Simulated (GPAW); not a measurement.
# BiTeI (P3m1): G0W0 on several meshes in GPAW

Aim: the GW shift of BiTeI (P3m1) against the k mesh.

Method: LDA and many-body steps on it, plane waves, in GPAW 26.7.0.

This is a report of a sequence of runs, with most program output left out.

**1. The structure**

Symmetry: P3m1, No. 156, trigonal system. The conventional cell has a = 4.339 Å, b = 4.339 Å, c = 6.854 Å, α = 90.00°, β = 90.00°, γ = 120.00°. Nearest to Bi lie 3 Te at 2.98 Å and 3 I at 3.20 Å. Nearest to Te lie 3 Bi at 2.98 Å. Nearest to I lie 3 Bi at 3.20 Å. Farther neighbours and most contacts between anions are not listed.

Structure file:

```xyz
3
Lattice="4.3391 0.0000 0.0000 -2.1696 3.7578 0.0000 0.0000 0.0000 6.8540" Properties=species:S:1:pos:R:3 pbc="T T T"
Bi    0.0000    0.0000    6.3148
Te    2.1696    1.2526    4.7079
I     0.0000    2.5052    1.4468
```

The lattice is a measured one from papers, the positions are the Materials Project's; both are kept fixed. Spin-orbit coupling is left out unless a step names it.

**2. Empty states on the mesh, 3×3×4 mesh, 727 bands**

This step: GPAW 26.7.0; DFT, LDA, plane waves, PAW.

The sums over transitions need many empty states on a uniform mesh; this step solves for them.

Contents of run.py:

```python
import json
import numpy as np
from gpaw.mpi import world
from gpaw import GPAW

calc = GPAW('gs.gpw').fixed_density(kpts={'size': (3, 3, 4), 'gamma': True},
    parallel={'domain': 1, 'band': 1},
    txt='nscf.txt')
calc.diagonalize_full_hamiltonian(nbands=727)
calc.write('full.gpw', mode='all')
res = {}
kpts = calc.get_ibz_k_points()
res['kpts'] = kpts
res['eigenvalues'] = [calc.get_eigenvalues(kpt=k) for k in range(len(kpts))]
res['n_electrons'] = calc.get_number_of_electrons()

if world.rank == 0:
    with open('result.json', 'w') as f:
        json.dump(res, f, default=lambda x: x.tolist())
```

Started as:

```console
mpirun -n 8 gpaw python run.py
```

Wall time 31 s (8 MPI ranks of Arm Neoverse V2, shared host); peak memory 4.5 GiB; 4.2 min of CPU time.

This step gave:

| Property | Result |
| --- | --- |
| gap | 1.197 eV |
| k of the valence top | 0, 0, 0.5 |
| k of the conduction bottom | 0, 0, 0.5 |
| least direct gap | 1.197 eV |
| k points computed | 10 |
| lowest point of the top converged band, above the valence top | 187.9096 eV |

On this mesh the gap is 1.197 eV.

**3. 3×3×4**

Now the one-shot GW correction: screening in the RPA, then the self-energy of the levels asked for.

This step: G0W0 on LDA, plane waves, PAW.

Contents of run.py:

```python
import json
import numpy as np
from gpaw.mpi import world
from gpaw.response.g0w0 import G0W0

gw = G0W0('full.gpw',
    filename='gw',
    kpts=[0, 2],
    bands=(12, 16),
    ecut=120,
    nbands=333,
    integrate_gamma='WS',
    ppa=True)
gw.calculate()
res = {mode: {k: v for k, v in r.items() if k != 'sigma_eskwn'}
       for mode, r in gw.all_results.items()}

if world.rank == 0:
    with open('result.json', 'w') as f:
        json.dump(res, f, default=lambda x: x.tolist())
```

Started as:

```console
mpirun -n 8 gpaw python run.py
```

Wall time 1.7 min (8 MPI ranks); peak memory 4.3 GiB.

This step gave:

```
G0W0 gap on the points computed              : 1.711 eV
least direct G0W0 gap on the computed points : 1.711 eV
Z at the valence top                         : 0.7857
Z at the conduction bottom                   : 0.7962
starting gap on the mesh                     : 1.197 eV
k of the valence top                         : 0, 0, 0.5
k of the conduction bottom                   : 0, 0, 0.5
```

The gap on the mesh goes from 1.20 eV to 1.71 eV, a correction of +0.51 eV.

**4. Empty states on the mesh, 3×3×2 mesh, 343 bands**

This step: DFT, LDA, plane waves, PAW.

Contents of run.py:

```python
import json
import numpy as np
from gpaw.mpi import world
from gpaw import GPAW

calc = GPAW('gs.gpw').fixed_density(kpts={'size': (3, 3, 2), 'gamma': True},
    parallel={'domain': 1, 'band': 1},
    txt='nscf.txt')
calc.diagonalize_full_hamiltonian(nbands=343)
calc.write('full.gpw', mode='all')
res = {}
kpts = calc.get_ibz_k_points()
res['kpts'] = kpts
res['eigenvalues'] = [calc.get_eigenvalues(kpt=k) for k in range(len(kpts))]
res['n_electrons'] = calc.get_number_of_electrons()

if world.rank == 0:
    with open('result.json', 'w') as f:
        json.dump(res, f, default=lambda x: x.tolist())
```

Started as:

```console
mpirun -n 6 gpaw python run.py
```

Elapsed: 16 s, on 6 MPI ranks; peak memory 3.2 GiB; 98 s of CPU time.

This step gave:

```
gap                                                           : 1.197 eV
k of the valence top                                          : 0, 0, 0.5
k of the conduction bottom                                    : 0, 0, 0.5
least direct gap                                              : 1.197 eV
k points computed                                             : 6
lowest point of the top converged band, above the valence top : 109.6170 eV
```

On this mesh the gap is 1.197 eV.

**5. 3×3×2**

This step: G0W0 on LDA, plane waves, PAW.

Contents of run.py:

```python
import json
import numpy as np
from gpaw.mpi import world
from gpaw.response.g0w0 import G0W0

gw = G0W0('full.gpw',
    filename='gw',
    kpts=[0, 1],
    bands=(12, 16),
    ecut=120,
    nbands=333,
    integrate_gamma='WS',
    ppa=True)
gw.calculate()
res = {mode: {k: v for k, v in r.items() if k != 'sigma_eskwn'}
       for mode, r in gw.all_results.items()}

if world.rank == 0:
    with open('result.json', 'w') as f:
        json.dump(res, f, default=lambda x: x.tolist())
```

Started as:

```console
mpirun -n 8 gpaw python run.py
```

Run time: 41 s. Hardware: 8 MPI ranks; peak memory 3.5 GiB; 5.5 min of CPU time.

Numbers from this step:

| Item | Value |
| --- | --- |
| G0W0 gap on the points computed | 1.698 eV |
| least direct G0W0 gap on the computed points | 1.698 eV |
| Z at the valence top | 0.7851 |
| Z at the conduction bottom | 0.7956 |
| starting gap on the mesh | 1.197 eV |
| k of the valence top | 0, 0, 0.5 |
| k of the conduction bottom | 0, 0, 0.5 |

Against G0W0 in GPAW (3×3×4 mesh, 333 bands, screening to 120 eV, Godby-Needs plasmon pole), the gap moves by −0.013 eV.

**6. Side by side**

Times are wall times on 8 MPI ranks of Arm Neoverse V2, shared host, good to a factor of about two.

```
  run   mesh  bands  screening cutoff (eV)  DFT gap (eV)  gap on the mesh (eV)  direct (eV)     time
3×3×4  3×3×4    333                    120         1.197                 1.711        1.711  1.7 min
3×3×2  3×3×2    333                    120         1.197                 1.698        1.698     41 s
```

**7. Outcome**

```
3×3×4        : 1.711 eV
3×3×2        : 1.698 eV
known limits : not at the basis limit; no spin-orbit coupling; coarse k mesh
```

What this shows: 3×3×2: −0.013 eV against 3×3×4. Bands and cutoff are finite, so the gap is not at the basis limit. The miss can reach some tenths of an eV and take either sign; the mesh is an error of its own. These stock PAW sets were not made for GW; the filled d or f shell of I and Te lies in the frozen core, which bears on start and correction. In the G0W0 runs levels were corrected at 2 k points alone, so a gap called «on the mesh» is the least over those, and an edge elsewhere would be missed. A denser mesh or path gives a starting gap of 1.08 eV: the GW mesh misses a band edge, so its gaps are not the fundamental one. The 3×3×4 mesh is coarse for this cell, which bears on the long-range parts of exchange and screening. Where an edge is built on 6p states of lead, bismuth or thallium, scalar-relativistic gaps usually stand too wide, by a few tenths to over one eV. The many-body steps are scalar-relativistic: spin-orbit coupling is not in them.

[Paths, hosts, dates, memory and timing lines, banners, echoed tables and standing remarks are left out of the program output.]

[Logs are printed without paths, hosts, clocks, repeated set-up lines and the standing remarks that a program may print on its own settings, such as how far it seeks lower states.]

[Runs of the session that timed out or met a known fault of the program may be left out.]

[Hosts, paths, dates, database ids (printed as entryN), source tags and the programs' standing remarks are cut or masked in the printed files.]
